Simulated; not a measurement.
# Sensitivity of the G0W0 gap of TiO2 (I4/m)

A base run on TiO2 (I4/m), then changed inputs.

Calculated with an electronic-structure code; G0W0 on LDA, plane waves, PAW; PAW set soft_1.

## (1) The starting structure

The structure is tetragonal, space group I4/m (No. 87). Conventional cell: a = 8.702 Å, b = 8.702 Å, c = 3.775 Å, α = 90.00°, β = 90.00°, γ = 90.00°. Nearest to Ti lie 6 O at 1.80 to 2.26 Å. O has 4 Ti at 1.95 to 2.26 Å nearest. Nearest to O lie 2 Ti at 1.80 to 1.81 Å. Farther neighbours and most contacts between anions are not listed.

The cell and positions are those that the Materials Project relaxed with its own functionals (PBE, PBE+U or r2SCAN), kept fixed. This is not the form that TiO2 usually takes at ambient conditions.

## (2) The base run: 4×4×4 mesh, 324 empty bands, screening to 100 eV, PAW set soft_1 files

G0W0 replaces the xc potential by the self-energy, built once from these orbitals. Only a window of levels is corrected, while the sums run over the empty bands that the input names. This step takes PAW set soft_1 files.

The input, input.yaml:

```yaml
crystal:
  lattice:
    - [-4.3507577183, 4.3507577183, 1.8875555959]
    - [4.3507577183, -4.3507577183, 1.8875555959]
    - [4.3507577183, 4.3507577183, -1.8875555959]
  atoms:
    - { symbol: Ti, position: [0.2922817, 0.00285525, 0.29513695] }
    - { symbol: Ti, position: [0.00285525, 0.7077183, 0.71057354] }
    - { symbol: Ti, position: [0.99714475, 0.2922817, 0.28942646] }
    - { symbol: Ti, position: [0.7077183, 0.99714475, 0.70486305] }
    - { symbol: O, position: [0.49886382, 0.15078472, 0.64964854] }
    - { symbol: O, position: [0.16166201, 0.8403974, 0.00205942] }
    - { symbol: O, position: [0.15078471, 0.50113618, 0.65192089] }
    - { symbol: O, position: [0.15960259, 0.16166201, 0.32126461] }
    - { symbol: O, position: [0.8403974, 0.83833799, 0.67873539] }
    - { symbol: O, position: [0.84921528, 0.49886382, 0.34807911] }
    - { symbol: O, position: [0.83833799, 0.15960259, 0.99794058] }
    - { symbol: O, position: [0.50113618, 0.84921529, 0.35035146] }
kpoints:
  mp_grid: { grid: [4, 4, 4] }
hamiltonian:
  xc: lda
  pseudopotentials: { kind: paw, paw: { folder: soft_1 }, xc_functional: pbe }
scf:
  occupations: { method: fixed }
gw:
  n_empty_bands: 324
  ecut_chi: 100
  qp_bands: [v4, c4]
  qp_kpoints: band_edges
  screening: { model: contour_deformation }
```

Run with:

```
$ dft run input.yaml --threads 2 --pin off --max-ram 92160MiB --backend cuda --events-out ev --progress --plain --runs-dir out --devices 1 --max-vram 13GiB
```

Numbers of over 12 decimals in the logs are rounded to 6 here.

The log of the run:

```text
GPUs: using 1 of 1 available (devices: 1).
Engine: dft, x86_64-unknown-linux-gnu
Pseudopotentials: kind: paw
Pseudopotential: Ti, paw, valence charge 12, recommended cutoff 420 eV (normal), soft_1/Ti.paw
Pseudopotential: O, paw, valence charge 6, recommended cutoff 420 eV (normal), soft_1/O.paw
Functional definition: SPW92
  exchange = slater_x
  correlation = pw_c
device memory: the entry about to start is reckoned to put 2.9 GiB on a device that reports 45.3 GiB free (of which the cap on the GPU budget leaves the run 13.0 GiB)
GPU FFT provider: cuFFT
GPU libraries: cuBLAS 13.8.2, cuFFT 12.4.0, cuSOLVER 12.3.4
Crystal: 12 atoms, lattice volume = 142.919 Å³
Basis set: ecut = 420 eV, 2795 PW (Γ)
Bands: 60, of which v1, the nominal top of the filled ones, is band 48 counted from 1 (47 counted from 0)
Symmetry: 8 space group operations
Space group: I4/m (ITA 87), of the structure as read, at distance tolerance 5.2e-5 Å
k-points: 14 of 64
Non-local potential: Ti, projectors of the file, l = 0: 3, l = 1: 2, l = 2: 3, l = 3: 1
Non-local potential: O, projectors of the file, l = 0: 2, l = 1: 2, l = 2: 1
PAW form: soft (Blöchl's): semilocal exchange-correlation on the pseudo side does not see the compensation charge
PAW frozen core: Ti, regenerated for the run's functional, and the local potential with it (the file was generated under x = pbe(κ = 0.804, μ = 0.219515), c = pbe(β = 0.066725))
PAW frozen core: O, regenerated for the run's functional, and the local potential with it (the file was generated under x = pbe(κ = 0.804, μ = 0.219515), c = pbe(β = 0.066725))
PAW one-centre angular grid: Ti, 590 points (default); XC on 64 Gauss nodes
PAW one-centre angular grid: O, 110 points (default); XC on 64 Gauss nodes
Initial density: superposition of atomic densities (chi_scale 0.1, normalization cell, long waves kept (reshape's long-wave potential 0.09 eV rms))
Initial wavefunctions: pseudopotential atomic-orbital guess
GPU buffer pool allocated for 91125 grid points (all kernels)
GPU transforms: local potential and band sums: pruned to the plane-wave sphere, on 45×45×45
Functional: x = slater, c = lda
SCF iter   1: F=—  HF=-14261.271789 eV  |F-HF|=—  |Δ(HF+E_count)|=         —  Δρ=5.03e-2  dr2=4.39e0  ethr=3.10e-3  ⟨swp⟩=3.2  Hψ=2533  notcnv=0  defer=114
preconditioner: auto → Resta (q_TF=auto, 2.553 Å⁻¹)  ε∞=7.6  [insulator: Δε(μ)=1.144 eV  Ē_g=9.644 eV  n_scr=44 (ndim 8)  ℏωp=24.8 eV  f_vac=0.049  ε∞_Penn≈7.6]
SCF iter   2: F=—  HF=-14260.657959 eV  |F-HF|=—  |Δ(HF+E_count)|=   6.14e-1  Δρ=2.97e-2  dr2=1.47e0  ethr=3.10e-3  ⟨swp⟩=2.7  Hψ=1386  notcnv=0  defer=117
SCF iter   3: F=—  HF=-14260.408634 eV  |F-HF|=—  |Δ(HF+E_count)|=   2.49e-1  Δρ=2.33e-2  dr2=9.65e-1  ethr=1.53e-3  ⟨swp⟩=2.0  Hψ=1222  notcnv=0  defer=100
[...]
NSCF: frozen V_eff on 14 k-points
G₀W₀ screening: q 1/14
[... further progress lines ...]
device memory: the entry about to start is reckoned to put 1.2 GiB on a device that reports 47.6 GiB free (of which the cap on the GPU budget leaves the run 13.0 GiB)
NSCF: frozen V_eff on 1 k-points
SCF converged after 11 iterations
Free energy (F): -14260.244539 eV
Harris-Foulkes:  -14260.244539 eV  (|F-HF|=8.04e-10)
Internal energy: -14260.244539 eV  (E = F + TS)
E sigma→0 (E₀):  -14260.244539 eV
Fermi energy:    6.372895 eV
--- Per-component energies (eV) ---
  E_band       = -994.290620
  E_kinetic    = 2450.273808
  E_local      = -8204.967564  (includes V_loc(G=0)·N_el)
  E_nonlocal   = 681.154867
  E_hartree    = 3211.110383
  E_xc         = -1022.884416
  E_vxc        = -1303.201200  (∫ρ·V_xc dr)
  E_paw        = -5179.714391  (= ΣΔE_a)
  E_vpaw       = -1039.773439  (= ΣTr[D̂ρ^β])
  E_aug_tail   = 0.006017  (compensation charges beyond the density's cutoff)
  E_ewald      = -6197.302418
  E_core_change = 2.079174  (= ΣΔE_core)
  E_smearing   = -0.000000  (= −TS)
  E_closure    = -0.000000  (closes the sum)
  Σ components = -14260.244539   (vs F -14260.244539, Δ=0.00e0)
--- Band table (eV; the first three rows and the last of 14) ---
  k-point 0: bands = [... 44 lower, 5.4350, 5.4350, 5.4396, 5.6661, 7.8988, 9.3432, 9.3432, 9.4066, ... 8 higher]
  k-point 1: bands = [... 44 lower, 5.2082, 5.3909, 5.4611, 5.7369, 8.1397, 9.1749, 9.1974, 9.4540, ... 8 higher]
  k-point 2: bands = [... 44 lower, 5.1951, 5.4128, 5.4469, 5.6951, 8.5795, 8.8380, 9.0492, 9.6062, ... 8 higher]
  k-point 13: bands = [... 44 lower, 5.1375, 5.2127, 5.2127, 6.3729, 9.1695, 9.1695, 9.2207, 9.4164, ... 8 higher]
--- G₀W₀: contour deformation, 7 samples at zero and on the imaginary axis and 1 off it, 64 q-points, 324 empty bands' worth ---
  eigenvalues of the whole cell's RPA ε∞ on this k-mesh (on a slab, of 1 + 4πα/V) = 6.1659, 6.1659, 6.2697; static W/v taken at q = 0 is 0.160737
  gw.qp_kpoints: band_edges: 14 of 14 stored k-points solved, in 1 pass; an edge of the gap read off the rows below is read off those points alone
    ik  band        ε_KS         Σx   Σc(E_QP)       V_xc       Z   E_QP_lin       E_QP  E_QP is
     0    45      5.4350   -25.7513     4.6590   -21.0295  0.7190     5.3722     5.3723  root
     0    46      5.4350   -25.7513     4.6590   -21.0295  0.7190     5.3722     5.3723  root
     0    47      5.4396   -25.6655     4.6102   -20.9715  0.7238     5.3557     5.3559  root
     0    48      5.6661   -25.1664     4.6840   -20.3567  0.7107     5.5401     5.5404  root
     0    49      7.8988   -12.6245    -6.2409   -20.5081  0.7435     9.5927     9.5415  root
     0    50      9.3432   -14.1253    -6.5477   -22.3172  0.7180    11.0563    10.9874  root
     0    51      9.3432   -14.1253    -6.5477   -22.3172  0.7180    11.0563    10.9874  root
     0    52      9.4066   -14.1387    -7.0200   -22.8960  0.7144    11.2245    11.1440  root
[...]
13    49      9.1695   -13.2723    -7.0895   -22.0760  0.7181    10.9611    10.8837  root
    13    50      9.1695   -13.2723    -7.0895   -22.0760  0.7181    10.9611    10.8837  root
    13    51      9.2207   -13.7300    -6.2989   -21.6540  0.7264    10.9080    10.8457  root
    13    52      9.4164   -13.6432    -7.5331   -22.9470  0.7087    11.2791    11.1872  root
```

Elapsed: 33 s, on 1 × NVIDIA H100 80GB HBM3 (shared by 6 runs) with 2 threads of AMD EPYC 7R13 (Zen 3), shared host; peak memory 1.6 GiB; 52 s of CPU time.

In the SCF lines HF is the Harris–Foulkes energy and dr2 the Hartree energy of the density residual, in eV; the loop may stop once dr2 is under the threshold and the program's other checks hold. Hψ counts applications of the Hamiltonian.

Numbers from this step:

| Item | Value |
| --- | --- |
| bands summed | 372 |
| RPA ε∞ on this mesh (eigenvalues) | 6.166, 6.166, 6.270 |
| plane waves in the screening matrix | 331 |
| q-points in the mesh | 64 |
| G0W0 gap on the mesh | 3.220 eV |
| k of the valence top | -0.5, -0.5, -0.5 |
| k of the conduction bottom | 0, 0, 0 |
| starting gap on the mesh | 1.526 eV |
| Z at the valence top | 0.7170 |
| Z at the conduction bottom | 0.7435 |
| least direct G0W0 gap on the computed points | 4.001 eV |

The gap on the mesh goes from 1.53 eV to 3.22 eV, a correction of +1.69 eV. Between the two edge states, bare exchange in place of the xc potential would open the gap by 12.44 eV, and correlation takes back 10.75 eV.

## (3) Variant: potentials

Other atomic data (norm-conserving) test the pseudisation: the cutoff goes from 420 to 1142.88 eV, with the same valence electrons.

This step: G0W0 on LDA, plane waves, norm-conserving pseudopotentials.

Changes to input.yaml since step 2:

```diff
@@ -22,3 +22,3 @@
   xc: lda
-  pseudopotentials: { kind: paw, paw: { folder: soft_1 }, xc_functional: pbe }
+  pseudopotentials: { kind: nc }
 scf:
```

The log of the run:

```text
GPUs: using 1 of 1 available (devices: 1).
[...]
GPU FFT provider: cuFFT
GPU libraries: cuBLAS 13.8.2, cuFFT 12.4.0, cuSOLVER 12.3.4
Crystal: 12 atoms, lattice volume = 142.919 Å³
Basis set: ecut = 1142.878222 eV, 12511 PW (Γ)
Bands: 60, of which v1, the nominal top of the filled ones, is band 48 counted from 1 (47 counted from 0)
[... 1 set-up line as in the run before ...]
[...]
k-points: 14 of 64
[...]
GPU buffer pool allocated for 373248 grid points (all kernels)
[...]
SCF iter   1: F=—  HF=-10074.745342 eV  |F-HF|=—  |Δ(HF+E_count)|=         —  Δρ=6.04e-2  dr2=5.10e0  ethr=3.10e-3  ⟨swp⟩=4.9  Hψ=2680  notcnv=0  defer=124
[...]
SCF iter  11: F=-10072.958693 eV  HF=-10072.958693 eV  |F-HF|=6.17e-9  |Δ(HF+E_count)|=   6.37e-8  Δρ=3.38e-6  dr2=1.75e-8  ethr=1.04e-10  ⟨swp⟩=12.4  Hψ=3128  notcnv=0
SCF 1 converged in 11 iterations: F = -10072.958693 eV  dr2 = 1.75e-8
[...]
0    45      5.5041   -25.7290     4.6199   -21.0098  0.7241     5.4046     5.4049  root
     0    46      5.5062   -25.8099     4.6711   -21.0607  0.7194     5.4279     5.4281  root
     0    47      5.5062   -25.8099     4.6711   -21.0607  0.7194     5.4279     5.4281  root
     0    48      5.7474   -25.2204     4.6892   -20.3899  0.7111     5.6058     5.6062  root
     0    49      7.9938   -12.5652    -6.2206   -20.4473  0.7446     9.7074     9.6552  root
     0    50      9.4413   -14.0802    -6.5279   -22.2701  0.7191    11.1733    11.1033  root
     0    51      9.4413   -14.0802    -6.5279   -22.2701  0.7191    11.1733    11.1033  root
     0    52      9.5135   -14.0876    -6.9996   -22.8454  0.7155    11.3540    11.2717  root
[...]
13    49      9.2742   -13.2226    -7.0676   -22.0243  0.7192    11.0872    11.0083  root
    13    50      9.2742   -13.2226    -7.0676   -22.0243  0.7192    11.0872    11.0083  root
    13    51      9.3199   -13.6825    -6.2777   -21.6028  0.7275    11.0256    10.9625  root
    13    52      9.5236   -13.5918    -7.5111   -22.8955  0.7097    11.4103    11.3162  root
[key lines of the parts left out:]
SCF converged after 11 iterations
Free energy (F): -10072.958693 eV
Fermi energy:    6.453493 eV
```

It took 87 s on 1 × NVIDIA H100 80GB HBM3 (shared by 6 runs) with 2 threads; peak memory 2.6 GiB; 2.2 min of CPU time.

The G0W0 gap on the mesh is 3.269 eV.

Against the base:

```csv
setting,base,variant
files,PAW set soft_1,norm-conserving
```

| quantity | variant | base |
| --- | --- | --- |
| starting gap on the mesh | 1.540 | 1.526 |
| G0W0 gap on the mesh | 3.269 | 3.220 |
| least direct G0W0 gap on the computed points | 4.049 | 4.001 |
| Z at the valence top | 0.717 | 0.717 |
| Z at the conduction bottom | 0.745 | 0.744 |

## (4) Variant: potentials

This step: G0W0 on LDA, plane waves, PAW.

Changes to input.yaml since step 3:

```diff
@@ -22,3 +22,3 @@
   xc: lda
-  pseudopotentials: { kind: nc }
+  pseudopotentials: { kind: paw, source: dft }
 scf:
```

The log of the run:

```text
GPUs: using 1 of 1 available (devices: 1).
[...]
GPU FFT provider: cuFFT
GPU libraries: cuBLAS 13.8.2, cuFFT 12.4.0, cuSOLVER 12.3.4
Crystal: 12 atoms, lattice volume = 142.919 Å³
Basis set: ecut = 930 eV, 9205 PW (Γ)
Bands: 60, of which v1, the nominal top of the filled ones, is band 48 counted from 1 (47 counted from 0)
[... 1 set-up line as in the run before ...]
[...]
k-points: 14 of 64
[...]
GPU buffer pool allocated for 373248 grid points (all kernels)
[...]
SCF iter   1: F=—  HF=-14264.860848 eV  |F-HF|=—  |Δ(HF+E_count)|=         —  Δρ=1.11e-1  dr2=1.93e1  ethr=3.10e-3  ⟨swp⟩=4.1  Hψ=2613  notcnv=0  defer=119
[...]
SCF iter  12: F=-14260.644380 eV  HF=-14260.644380 eV  |F-HF|=1.04e-10  |Δ(HF+E_count)|=   6.16e-9  Δρ=1.26e-6  dr2=2.15e-9  ethr=1.04e-10  ⟨swp⟩=2.6  Hψ=1534  notcnv=0
SCF 1 converged in 12 iterations: F = -14260.644380 eV  dr2 = 2.15e-9
[...]
0    45      5.4336   -25.7452     4.6496   -21.0228  0.7190     5.3607     5.3609  root
     0    46      5.4336   -25.7452     4.6496   -21.0228  0.7190     5.3607     5.3609  root
     0    47      5.4359   -25.6591     4.6002   -20.9649  0.7237     5.3417     5.3420  root
     0    48      5.6659   -25.1605     4.6746   -20.3504  0.7106     5.5300     5.5304  root
     0    49      7.8927   -12.5984    -6.2354   -20.4701  0.7437     9.5798     9.5290  root
     0    50      9.3427   -14.1061    -6.5427   -22.2853  0.7182    11.0474    10.9792  root
     0    51      9.3427   -14.1061    -6.5427   -22.2853  0.7182    11.0474    10.9792  root
     0    52      9.4063   -14.1158    -7.0158   -22.8624  0.7145    11.2169    11.1371  root
[...]
13    49      9.1689   -13.2497    -7.0847   -22.0419  0.7183    10.9532    10.8764  root
    13    50      9.1689   -13.2497    -7.0847   -22.0419  0.7183    10.9532    10.8764  root
    13    51      9.2189   -13.7063    -6.2950   -21.6190  0.7266    10.8981    10.8366  root
    13    52      9.4156   -13.6199    -7.5282   -22.9127  0.7088    11.2713    11.1802  root
[key lines of the parts left out:]
SCF converged after 12 iterations
Free energy (F): -14260.644380 eV
Fermi energy:    6.374339 eV
```

The job ended after 79 s (1 × NVIDIA H100 80GB HBM3 (shared by 6 runs) with 2 threads; peak memory 2.3 GiB).

The G0W0 gap on the mesh is 3.217 eV.

Against the base:

```
setting            base   variant
  files  PAW set soft_1  hard PAW
```

```csv
quantity,variant,base
starting gap on the mesh,1.518,1.526
G0W0 gap on the mesh,3.217,3.220
least direct G0W0 gap on the computed points,3.999,4.001
Z at the valence top,0.717,0.717
Z at the conduction bottom,0.744,0.744
```

## (5) Variant: frequency model

A plasmon pole stands in for the full frequency dependence of the screening; this run shows what that costs in accuracy.

This step: G0W0 on LDA, plane waves, PAW; PAW set soft_1.

Changes to input.yaml since step 4:

```diff
@@ -22,3 +22,3 @@
   xc: lda
-  pseudopotentials: { kind: paw, source: dft }
+  pseudopotentials: { kind: paw, paw: { folder: soft_1 }, xc_functional: pbe }
 scf:
@@ -30,2 +30,2 @@
   qp_kpoints: band_edges
-  screening: { model: contour_deformation }
+  screening: { model: godby_needs }
```

The log of the run:

```text
GPUs: using 1 of 1 available (devices: 1).
[...]
GPU FFT provider: cuFFT
GPU libraries: cuBLAS 13.8.2, cuFFT 12.4.0, cuSOLVER 12.3.4
Crystal: 12 atoms, lattice volume = 142.919 Å³
Basis set: ecut = 420 eV, 2795 PW (Γ)
Bands: 60, of which v1, the nominal top of the filled ones, is band 48 counted from 1 (47 counted from 0)
[... 1 set-up line as in the run before ...]
[...]
k-points: 14 of 64
[...]
GPU buffer pool allocated for 91125 grid points (all kernels)
[...]
SCF iter   1: F=—  HF=-14261.271789 eV  |F-HF|=—  |Δ(HF+E_count)|=         —  Δρ=5.03e-2  dr2=4.39e0  ethr=3.10e-3  ⟨swp⟩=3.2  Hψ=2533  notcnv=0  defer=114
[...]
SCF iter  11: F=-14260.244539 eV  HF=-14260.244539 eV  |F-HF|=8.04e-10  |Δ(HF+E_count)|=   3.36e-8  Δρ=3.49e-6  dr2=1.62e-8  ethr=1.04e-10  ⟨swp⟩=9.7  Hψ=2664  notcnv=0
SCF 1 converged in 11 iterations: F = -14260.244539 eV  dr2 = 1.62e-8
[...]
0    45      5.4350   -25.7513     4.6999   -21.0295  0.7652     5.4131     5.4131  root
     0    46      5.4350   -25.7513     4.6999   -21.0295  0.7652     5.4131     5.4131  root
     0    47      5.4396   -25.6655     4.6632   -20.9715  0.7703     5.4088     5.4088  root
     0    48      5.6661   -25.1664     4.7163   -20.3567  0.7630     5.5727     5.5727  root
     0    49      7.8988   -12.6245    -6.1693   -20.5081  0.7876     9.6294     9.6131  root
     0    50      9.3432   -14.1253    -6.3638   -22.3172  0.7766    11.1939    11.1712  root
     0    51      9.3432   -14.1253    -6.3638   -22.3172  0.7766    11.1939    11.1712  root
     0    52      9.4066   -14.1387    -6.8229   -22.8960  0.7732    11.3623    11.3410  root
[...]
13    49      9.1695   -13.2723    -6.9084   -22.0760  0.7759    11.0859    11.0649  root
    13    50      9.1695   -13.2723    -6.9084   -22.0760  0.7759    11.0859    11.0649  root
    13    51      9.2207   -13.7300    -6.1419   -21.6540  0.7799    11.0184    11.0027  root
    13    52      9.4164   -13.6432    -7.3104   -22.9470  0.7708    11.4346    11.4098  root
[key lines of the parts left out:]
SCF converged after 11 iterations
Free energy (F): -14260.244539 eV
Fermi energy:    6.372895 eV
```

Elapsed: 85 s, on 1 × NVIDIA H100 80GB HBM3 (shared by 6 runs) with 2 threads; peak memory 2.5 GiB; 2.4 min of CPU time.

The G0W0 gap on the mesh is 3.228 eV.

Against the base:

```csv
setting,base,variant
frequency model,contour deformation,plasmon pole
```

```
                                    quantity  variant   base
                    starting gap on the mesh    1.526  1.526
                        G0W0 gap on the mesh    3.228  3.220
least direct G0W0 gap on the computed points    4.040  4.001
                        Z at the valence top    0.762  0.717
                  Z at the conduction bottom    0.788  0.744
```

## (6) Results

```
base            : 3.22 eV, 33 s
potentials      : 3.27 eV, 87 s
potentials      : 3.22 eV, 79 s
frequency model : 3.23 eV, 85 s
```

In words: Potentials: the gap moves by +0.05 eV and the time by a factor of 2.7 (the plane-wave cutoff goes from 420 to 1142.88 eV). Potentials: the gap moves by −0.004 eV and the time by a factor of 2.4 (the plane-wave cutoff goes from 420 to 930 eV). Frequency model: the gap moves by +0.01 eV and the time by a factor of 2.6. All runs here use a coarse mesh and modest cutoffs; they test settings and are not final values.

[Paths, hosts, dates, memory and timing lines, banners, echoed tables and standing remarks are left out of the program output.]

[Logs are printed without paths, hosts, clocks, repeated set-up lines and the standing remarks that a program may print on its own settings, such as how far it seeks lower states.]

[Runs of the session that timed out or met a known fault of the program may be left out.]

[Cells called generated may have been cut or substituted from an entry of the Crystallography Open Database or the Materials Project.]

[Hosts, paths, dates, database ids (printed as entryN), source tags and the programs' standing remarks are cut or masked in the printed files.]
